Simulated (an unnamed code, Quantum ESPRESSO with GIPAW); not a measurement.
# Shieldings and field gradients in CaZrF6

What would the 19F NMR spectrum of CaZrF6 look like, and which site gives which line?

Main program and level: Quantum ESPRESSO with GIPAW 8.0dev (patched build); DFT, PBEsol, plane-wave PAW (pslibrary 1.0.0 recipes), scalar-relativistic, GIPAW; a patched development version of the program.

## Step 1: Starting point

Symmetry: Fm-3m, No. 225, cubic system. The conventional cell has a = 8.537 Å, b = 8.537 Å, c = 8.537 Å, α = 90.00°, β = 90.00°, γ = 90.00°. Nearest to Zr lie 6 F at 2.01 Å. Nearest to Ca lie 6 F at 2.25 Å. F has 1 Zr at 2.01 Å and 1 Ca at 2.25 Å nearest. Farther neighbours and most contacts between anions are not listed.

The cell is a computed entry of the Materials Project; it need not be the form that is stable at ambient conditions.

A relaxation of the atoms beforehand (Quantum ESPRESSO with GIPAW) moved none by more than 0.003 Å.

## Step 2: Self-consistent run

First the ground state. The response equations take the occupied wavefunctions as exact, so conv_thr is set much tighter than for an energy. No empty states are asked for: the response is solved without them. The mesh has a spacing of 0.43 Å⁻¹ at most. The PAW files were made with ld1.x from the pslibrary 1.0.0 recipes, with GIPAW reconstruction switched on (the recipe of F slightly mended, as the packaged one fails to give a sound file).

scf.in reads:

```
&control
  calculation = 'scf'
  prefix = 'x'
  outdir = './tmp/'
  pseudo_dir = './'
/
&system
  ibrav = 0
  nat = 8
  ntyp = 3
  ecutwfc = 55
  ecutrho = 330
  nbnd = 32
/
&electrons
  conv_thr = 1.0d-10
  mixing_beta = 0.7
  electron_maxstep = 100
/
ATOMIC_SPECIES
  Zr 91.224 Zr.pbesol-spn-kjpaw_psl.1.0.0-gipaw.UPF
  Ca 40.078 Ca.pbesol-spn-kjpaw_psl.1.0.0-gipaw.UPF
  F 18.998 F.pbesol-n-kjpaw_psl.1.0.0-gipaw.UPF
CELL_PARAMETERS angstrom
  0.00000000 4.26834950 4.26834950
  4.26834950 0.00000000 4.26834950
  4.26834950 4.26834950 0.00000000
ATOMIC_POSITIONS crystal
  Zr 0.00000000 0.00000000 -0.00000000
  Ca 0.50000000 0.50000000 0.50000000
  F 0.76408196 0.76408196 0.23591804
  F 0.23591804 0.23591804 0.76408196
  F 0.76408196 0.23591804 0.76408196
  F 0.23591804 0.76408196 0.23591804
  F 0.23591804 0.76408196 0.76408196
  F 0.76408196 0.23591804 0.23591804
K_POINTS automatic
  3 3 3 0 0 0
```

Command:

```bash
> mpirun -np 4 pw.x -nk 4 -in scf.in > scf.out
```

The program printed:

```text
using ibrav=0 with symmetry is DISCOURAGED, use correct ibrav instead

     bravais-lattice index     =            0
     lattice parameter (alat)  =      11.4071  a.u.
     unit-cell volume          =    1049.5582 (a.u.)^3
     number of atoms/cell      =            8
     number of atomic types    =            3
     number of electrons       =        64.00
     number of Kohn-Sham states=           32
     kinetic-energy cutoff     =      55.0000  Ry
     charge density cutoff     =     330.0000  Ry
     scf convergence threshold =      1.0E-10
     mixing beta               =       0.7000
     number of iterations used =            8  plain     mixing
     Exchange-correlation= SLA-PW-PSX-PSC
                           (   1   4  10   8   0   0   0)
[...]
Zr               12.00    91.22400     Zr( 1.00)
     Ca               10.00    40.07800     Ca( 1.00)
     F                 7.00    18.99800     F ( 1.00)

     48 Sym. Ops., with inversion, found
[...]
number of k points=     4
[...]
Dense  grid:   106019 G-vectors     FFT dimensions: (  72,  72,  72)

     Smooth grid:    57655 G-vectors     FFT dimensions: (  54,  54,  54)

     Check: negative core charge=   -0.000003

     Initial potential from superposition of free atoms

     starting charge      63.9934, renormalised to      64.0000
     Starting wfcs are   45 randomized atomic wfcs

     Self-consistent Calculation

     iteration #  1     ecut=    55.00 Ry     beta= 0.70
     Davidson diagonalization with overlap
     ethr =  1.00E-02,  avg # of iterations =  1.8

     total energy              =    -788.01232500 Ry
     estimated scf accuracy    <       1.39026500 Ry

     iteration #  2     ecut=    55.00 Ry     beta= 0.70
     Davidson diagonalization with overlap
     ethr =  2.17E-03,  avg # of iterations =  6.0

     total energy              =    -788.21558272 Ry
     estimated scf accuracy    <       2.72644435 Ry

     iteration #  3     ecut=    55.00 Ry     beta= 0.70
     Davidson diagonalization with overlap
     ethr =  2.17E-03,  avg # of iterations =  4.0

     total energy              =    -788.77519799 Ry
     estimated scf accuracy    <       0.04196791 Ry

[...]
total energy              =    -788.79362262 Ry
[...]
iteration # 13     ecut=    55.00 Ry     beta= 0.70
     Davidson diagonalization with overlap
     ethr =  4.81E-12,  avg # of iterations =  5.5

     total energy              =    -788.79362262 Ry
     estimated scf accuracy    <          4.9E-10 Ry

     iteration # 14     ecut=    55.00 Ry     beta= 0.70
     Davidson diagonalization with overlap
     ethr =  7.60E-13,  avg # of iterations =  4.5

     End of self-consistent calculation
     [one-electron energies left out]

!    total energy              =    -788.79362262 Ry
     total all-electron energy =     -9749.112228 Ry
     estimated scf accuracy    <          1.2E-11 Ry

     The total energy is the sum of the following terms:
     one-electron contribution =    -326.23749470 Ry
     hartree contribution      =     190.41832990 Ry
     xc contribution           =     -86.66604731 Ry
     ewald contribution        =    -237.58768708 Ry
     one-center paw contrib.   =    -328.72072343 Ry

     convergence has been achieved in  14 iterations
[...]
JOB DONE.
```

Run time: 28 s. Hardware: 4 MPI ranks of Arm Neoverse V1, shared host; peak memory 0.84 GiB.

It converged in 14 cycles to an estimated accuracy of 1e-11 Ry, on 4 irreducible k-points.

## Step 3: Shieldings

The job finds the current that a weak uniform field induces (applied as a long wave, q_gipaw) and the field that this current makes at each nucleus. On atoms with p or d valence electrons much of the paramagnetic part arises close to the nucleus, where the PAW partial waves rebuild the true states. pawproj makes the reconstruction use the PAW data sets' own projectors.

nmr.in reads:

```
&inputgipaw
  job = 'nmr'
  prefix = 'x'
  tmp_dir = './tmp/'
  restart_mode = 'from_scratch'
  verbosity = 'low'
  q_gipaw = 0.01
  spline_ps = .true.
  conv_threshold = 1.0d-11
  use_nmr_macroscopic_shape = .false.
  pawproj(1) = .true.
  pawproj(2) = .true.
  pawproj(3) = .true.
/
```

Command:

```bash
> mpirun -np 4 gipaw.x -in nmr.in > nmr.out
```

The program printed:

```text
[banner, memory and clock lines left out]
[a note of our patched build left out]

     Parallelizing q-star over 1 images

     IMPORTANT: XC functional enforced from input :
     Exchange-correlation= PBESOL
                           (   1   4  10   8   0   0   0)
     Any further DFT definition will be discarded
     Please, verify this is what you really want

     Check: negative core charge=   -0.000003
[...]
projs nearly linearly dependent: l=0  n1,n2= 1, 2  s=  0.99376748
[...]
projs nearly linearly dependent: l=0  n1,n2= 1, 2  s=  0.99168239
[...]
alpha_pv=     91.5846 eV

     spline_ps is .false., expect some extrapolation errors

     q-space interpolation up to    66.00 Rydberg

     GIPAW job: nmr
     NMR macroscopic correction: no
[...]
Computing the magnetic susceptibility     isolve=0    ethr=  0.1000E-10
     Starting from scratch
     k-point #    1 of     4      pool #  1    cpu time:       1.6
[...]
End of magnetic susceptibility calculation

     f-sum rule (1st term):
           -58.2248         -0.0000         -0.0000
            -0.0000        -58.2248          0.0000
            -0.0000          0.0000        -58.2248

     f-sum rule (2nd term):
            -2.4789          0.0000         -0.0000
             0.0000         -2.4789          0.0000
            -0.0000          0.0000         -2.4789

     f-sum rule (should be   -60.6874):
           -60.7037         -0.0000         -0.0000
            -0.0000        -60.7037          0.0000
            -0.0000          0.0000        -60.7037

[... susceptibilities left out ...]
     Contributions to the NMR chemical shifts: -------------------------------

     Macroscopic shape contribution in ppm:                    0.00
             0.0000          0.0000          0.0000
             0.0000          0.0000          0.0000
             0.0000          0.0000          0.0000

     Core contribution in ppm:

     Atom  1  Zr  pos: (  0.000000  0.000000  0.000000)  core sigma:        3666.73
     Atom  2  Ca  pos: (  0.707107  0.707107  0.707107)  core sigma:        1264.01
     Atom  3  F   pos: (  0.707107  0.707107  1.080575)  core sigma:         305.83
     Atom  4  F   pos: (  0.707107  0.707107  0.333638)  core sigma:         305.83
     Atom  5  F   pos: (  0.707107  1.080575  0.707107)  core sigma:         305.83
     Atom  6  F   pos: (  0.707107  0.333638  0.707107)  core sigma:         305.83
     Atom  7  F   pos: (  1.080575  0.707107  0.707107)  core sigma:         305.83
     Atom  8  F   pos: (  0.333638  0.707107  0.707107)  core sigma:         305.83

     Bare contribution in ppm:

     Atom  1  Zr  pos: (  0.000000  0.000000  0.000000)  bare sigma:          -2.20
[...]
Atom  2  Ca  pos: (  0.707107  0.707107  0.707107)  bare sigma:         115.45
[...]
Atom  3  F   pos: (  0.707107  0.707107  1.080575)  bare sigma:          59.09
[...]
Atom  4  F   pos: (  0.707107  0.707107  0.333638)  bare sigma:          59.09
[...]
Atom  5  F   pos: (  0.707107  1.080575  0.707107)  bare sigma:          59.09
[...]
Atom  6  F   pos: (  0.707107  0.333638  0.707107)  bare sigma:          59.09
[...]
Atom  7  F   pos: (  1.080575  0.707107  0.707107)  bare sigma:          59.09
[...]
Atom  8  F   pos: (  0.333638  0.707107  0.707107)  bare sigma:          59.09
[...]
Diamagnetic contribution in ppm:

     Atom  1  Zr  pos: (  0.000000  0.000000  0.000000)  dia sigma:         -27.61
[...]
Atom  2  Ca  pos: (  0.707107  0.707107  0.707107)  dia sigma:          -3.48
[...]
Atom  3  F   pos: (  0.707107  0.707107  1.080575)  dia sigma:          43.20
[...]
Atom  4  F   pos: (  0.707107  0.707107  0.333638)  dia sigma:          43.20
[...]
Atom  5  F   pos: (  0.707107  1.080575  0.707107)  dia sigma:          43.20
[...]
Atom  6  F   pos: (  0.707107  0.333638  0.707107)  dia sigma:          43.20
[...]
Atom  7  F   pos: (  1.080575  0.707107  0.707107)  dia sigma:          43.20
[...]
Atom  8  F   pos: (  0.333638  0.707107  0.707107)  dia sigma:          43.20
[...]
Paramagnetic contribution in ppm:

     Atom  1  Zr  pos: (  0.000000  0.000000  0.000000)  para sigma:       -2687.52
[...]
Atom  2  Ca  pos: (  0.707107  0.707107  0.707107)  para sigma:        -479.65
[...]
Atom  3  F   pos: (  0.707107  0.707107  1.080575)  para sigma:          17.56
[...]
Atom  4  F   pos: (  0.707107  0.707107  0.333638)  para sigma:          17.56
[...]
Atom  5  F   pos: (  0.707107  1.080575  0.707107)  para sigma:          17.56
[...]
Atom  6  F   pos: (  0.707107  0.333638  0.707107)  para sigma:          17.56
[...]
Atom  7  F   pos: (  1.080575  0.707107  0.707107)  para sigma:          17.56
[...]
Atom  8  F   pos: (  0.333638  0.707107  0.707107)  para sigma:          17.56
[...]
Paramagnetic US occ-occ contribution in ppm:

     Atom  1  Zr  pos: (  0.000000  0.000000  0.000000)  para_oo sigma:         -24.52
[...]
Atom  2  Ca  pos: (  0.707107  0.707107  0.707107)  para_oo sigma:          -4.09
[...]
Atom  3  F   pos: (  0.707107  0.707107  1.080575)  para_oo sigma:           1.37
[...]
Atom  4  F   pos: (  0.707107  0.707107  0.333638)  para_oo sigma:           1.37
[...]
Atom  5  F   pos: (  0.707107  1.080575  0.707107)  para_oo sigma:           1.37
[...]
Atom  6  F   pos: (  0.707107  0.333638  0.707107)  para_oo sigma:           1.37
[...]
Atom  7  F   pos: (  1.080575  0.707107  0.707107)  para_oo sigma:           1.37
[...]
Atom  8  F   pos: (  0.333638  0.707107  0.707107)  para_oo sigma:           1.37
[...]
Paramagnetic US L_R Q_R contribution in ppm:

     Atom  1  Zr  pos: (  0.000000  0.000000  0.000000)  para_lq sigma:         961.58
[...]
Atom  2  Ca  pos: (  0.707107  0.707107  0.707107)  para_lq sigma:         264.58
[...]
Atom  3  F   pos: (  0.707107  0.707107  1.080575)  para_lq sigma:        -308.88
[...]
Atom  4  F   pos: (  0.707107  0.707107  0.333638)  para_lq sigma:        -308.88
[...]
Atom  5  F   pos: (  0.707107  1.080575  0.707107)  para_lq sigma:        -308.88
[...]
Atom  6  F   pos: (  0.707107  0.333638  0.707107)  para_lq sigma:        -308.88
[...]
Atom  7  F   pos: (  1.080575  0.707107  0.707107)  para_lq sigma:        -308.88
[...]
Atom  8  F   pos: (  0.333638  0.707107  0.707107)  para_lq sigma:        -308.88
[...]
Total NMR chemical shifts in ppm: ---------------------------------------
     (adopting the Simpson convention for anisotropy and asymmetry)-----------

     Atom  1  Zr  pos: (  0.000000  0.000000  0.000000)  Total sigma:        1886.46
          1886.4583         -0.0000         -0.0000
            -0.0000       1886.4583          0.0000
            -0.0000          0.0000       1886.4583

     Zr      1    anisotropy:      0.00    eta:    0.0000
[...]
Atom  2  Ca  pos: (  0.707107  0.707107  0.707107)  Total sigma:        1156.83
          1156.8309          0.0000          0.0000
             0.0000       1156.8309          0.0000
             0.0000          0.0000       1156.8309

     Ca      2    anisotropy:      0.00    eta:    0.0000
[...]
Atom  3  F   pos: (  0.707107  0.707107  1.080575)  Total sigma:         118.17
           -15.6732          0.0000          0.0000
             0.0000        -15.6732         -0.0000
            -0.0000         -0.0000        385.8416

     F       3    anisotropy:    401.51    eta:    0.0000
[...]
Atom  4  F   pos: (  0.707107  0.707107  0.333638)  Total sigma:         118.17
[... its tensor is left out ...]
     Atom  5  F   pos: (  0.707107  1.080575  0.707107)  Total sigma:         118.17
[... its tensor is left out ...]
     Atom  6  F   pos: (  0.707107  0.333638  0.707107)  Total sigma:         118.17
[... its tensor is left out ...]
     Atom  7  F   pos: (  1.080575  0.707107  0.707107)  Total sigma:         118.17
[... its tensor is left out ...]
     Atom  8  F   pos: (  0.333638  0.707107  0.707107)  Total sigma:         118.17
[... its tensor is left out ...]
```

It took 3.3 min on 4 MPI ranks; peak memory 0.53 GiB.

The f-sum rule is met to 0.016 of 60.7 (0.03 %). Converged shieldings require that this miss be small, but a small miss does not prove them.

From the symmetric part of each tensor, with principal values σ11 ≤ σ22 ≤ σ33: σ_iso is their mean, the span is σ33 − σ11 and the skew 3(σ_iso − σ22)/span. (gipaw.x prints an anisotropy in another convention.)

| site | atom no. | atoms in cell | σ_iso (ppm) | span (ppm) | skew |
| --- | --- | --- | --- | --- | --- |
| Zr | 1 | 1 | 1886 | 0 | - |
| Ca | 2 | 1 | 1157 | 0 | - |
| F | 3 | 6 | 118.2 | 401.5 | 1.00 |

The macroscopic shape term is switched off. For a spherical sample the valence susceptibility of this run would add about 4 ppm to every site, a rough estimate, since the susceptibility converges slowly and lacks part of the PAW terms. Differences within the crystal don't depend on it, but shieldings of different compounds can't be compared to better than a few ppm without it.

Zr and Ca sit on cubic site symmetry, where the tensor must be isotropic. An axis of order three or more runs through F, so two principal values coincide and the skew is ±1. In this run the largest span is that of F (site symmetry 4mm), with principal values -15.7, -15.7 and 385.8 ppm.

The quadrupolar nuclei (43Ca and 91Zr) sit on sites where the field gradient vanishes by symmetry, so they have no quadrupolar coupling.

## Step 4: NMR parameters by site

A shielding is counted from the bare nucleus and a shift from a reference compound, with the opposite sign. A fitted line does better than one reference, as its slope takes up part of the functional's error.

Reference lines, from the same functional and files: 19F bound to cations with low empty d or f shells (Ca, Sc, Ti, La and kin; for O also their heavier kin), which semilocal functionals deshield too much: δ = (44.2 − σ) / 1.409, zero at CFCl3, fitted to 5 measured values, from CaF2, LaF3 and ScF3, with a scatter of 5.3 ppm r.m.s., on σ without the shape term; 43Ca: δ = (1116 − σ) / 1.218, zero at aqueous Ca2+, fitted to 5 measured values, from CaCl2, CaCrO4, Ca(OH)2, CaSO4·2H2O and CaO, with a scatter of 6.0 ppm r.m.s., with σ taken with the shape term of a sphere (4.5 ppm here). Kinds of site that fitted badly were split off after the misses were seen, so the scatter is that of the points kept.

Covalently bonded atoms count as neighbours within 1.18 times the sum of their radii. Otherwise a cation's neighbours lie within 1.2 times its shortest bond (1.3 for large cations, each anion's radius taken off where they differ), and an anion's are the cations that count it.

| site | atom no. | atoms in cell | surroundings | bonds (Å) | δ_iso (ppm) |
| --- | --- | --- | --- | --- | --- |
| Zr | 1 | 1 | ZrF6 | 2.014 | - |
| Ca | 2 | 1 | CaF6 | 2.254 | -37 |
| F | 3 | 6 | bound to ZrCa | 2.01 to 2.25 | -52.5 |

Simulated spectrum: 19F MAS at 40 kHz, 9.4 T (376.7 MHz), lines broadened by 2 ppm; rigid lattice, with dipolar and J couplings left out. Its lines over 1.5 % of the strongest:

| δ (ppm) | area |
| --- | --- |
| 159.9 | 0.02 |
| 53.7 | 0.31 |
| -52.5 | 1.00 |
| -158.6 | 0.18 |
| -264.8 | 0.08 |

Spinning sidebands lie 106.2 ppm apart.

Simulated spectrum, 43Ca static powder, 9.4 T (27.0 MHz), lines broadened by 3 ppm; rigid lattice, with dipolar and J couplings and satellite transitions left out: a single narrow line at -37 ppm.

## Step 5: What goes wrong with a poor setting

For contrast, the same job on a spoilt input.

Changes to nmr.in since step 3:

```diff
@@ -8,3 +8,3 @@
   spline_ps = .true.
-  conv_threshold = 1.0d-11
+  conv_threshold = 0.01
   use_nmr_macroscopic_shape = .false.
```

The program printed:

```text
[banner, memory and clock lines left out]
[a note of our patched build left out]

     Parallelizing q-star over 1 images

     IMPORTANT: XC functional enforced from input :
     Exchange-correlation= PBESOL
                           (   1   4  10   8   0   0   0)
     Any further DFT definition will be discarded
     Please, verify this is what you really want

     Check: negative core charge=   -0.000003
[...]
projs nearly linearly dependent: l=0  n1,n2= 1, 2  s=  0.99376748
[...]
projs nearly linearly dependent: l=0  n1,n2= 1, 2  s=  0.99168239
[...]
alpha_pv=     91.5846 eV

     spline_ps is .false., expect some extrapolation errors

     q-space interpolation up to    66.00 Rydberg

     GIPAW job: nmr
     NMR macroscopic correction: no
[...]
Computing the magnetic susceptibility     isolve=0    ethr=  0.1000E-01
     Starting from scratch
     k-point #    1 of     4      pool #  1    cpu time:       1.6
[...]
End of magnetic susceptibility calculation

[...]
Total NMR chemical shifts in ppm: ---------------------------------------
     (adopting the Simpson convention for anisotropy and asymmetry)-----------

     Atom  1  Zr  pos: (  0.000000  0.000000  0.000000)  Total sigma:          -6.93
[...]
Zr      1    anisotropy:      0.00    eta:    0.0000
[...]
Atom  2  Ca  pos: (  0.707107  0.707107  0.707107)  Total sigma:       -1151.57
[...]
Ca      2    anisotropy:      0.00    eta:    0.0000
[...]
Atom  3  F   pos: (  0.707107  0.707107  1.080575)  Total sigma:         431.80
[...]
F       3    anisotropy:    240.27    eta:    0.0000
[...]
Atom  4  F   pos: (  0.707107  0.707107  0.333638)  Total sigma:         431.80
[...]
Atom  5  F   pos: (  0.707107  1.080575  0.707107)  Total sigma:         431.80
[...]
Atom  6  F   pos: (  0.707107  0.333638  0.707107)  Total sigma:         431.80
[...]
Atom  7  F   pos: (  1.080575  0.707107  0.707107)  Total sigma:         431.80
[...]
Atom  8  F   pos: (  0.333638  0.707107  0.707107)  Total sigma:         431.80
[...]
```

Wall time 75 s (4 MPI ranks); peak memory 0.53 GiB; 5 min of CPU time.

The run ends without an error, but the fault (a loose response threshold) moves σ_iso of Ca by -2308.4 ppm (both without the shape term); the f-sum rule is missed by 0.90 electrons. Its numbers are not to be used. The first-order states are not solved.

## Step 6: Outcome

| Quantity | Value |
| --- | --- |
| 19F shift | -52.5 ppm |
| 43Ca shift | -37 ppm |
| 91Zr shielding without shape term | 1886 ppm |

In words: 19F has one site (bound to ZrCa), with isotropic shift -52.5 ppm. 43Ca has one site (CaF6), with isotropic shift -37 ppm. No sound run at another cutoff or mesh is at hand, so convergence rests on the f-sum rule and on experience with these files. Semilocal functionals place the empty 3d states of Ca too low, which is known to deshield neighbouring F too much. The scalar-relativistic files are used with non-relativistic response operators, which weighs most on the heavy atoms' own shieldings. This build of gipaw.x prints that it is not audited and that its numbers are no references by themselves. It also reports spline_ps as false although the input sets it; why was not traced. The field gradients use PAW files made for PBE.

[Banner, clock, file and message-heading lines were taken out of the pw.x and gipaw.x logs.]

[Logs are printed without paths, hosts, clocks, repeated set-up lines and the standing remarks that a program may print on its own settings, such as how far it seeks lower states.]

[Hosts, paths, dates, database ids (printed as entryN), source tags and the programs' standing remarks are cut or masked in the printed files.]

[Where no reference line passes its bar on scatter, no shift is given, so a measured shift of this compound may stand uncompared.]
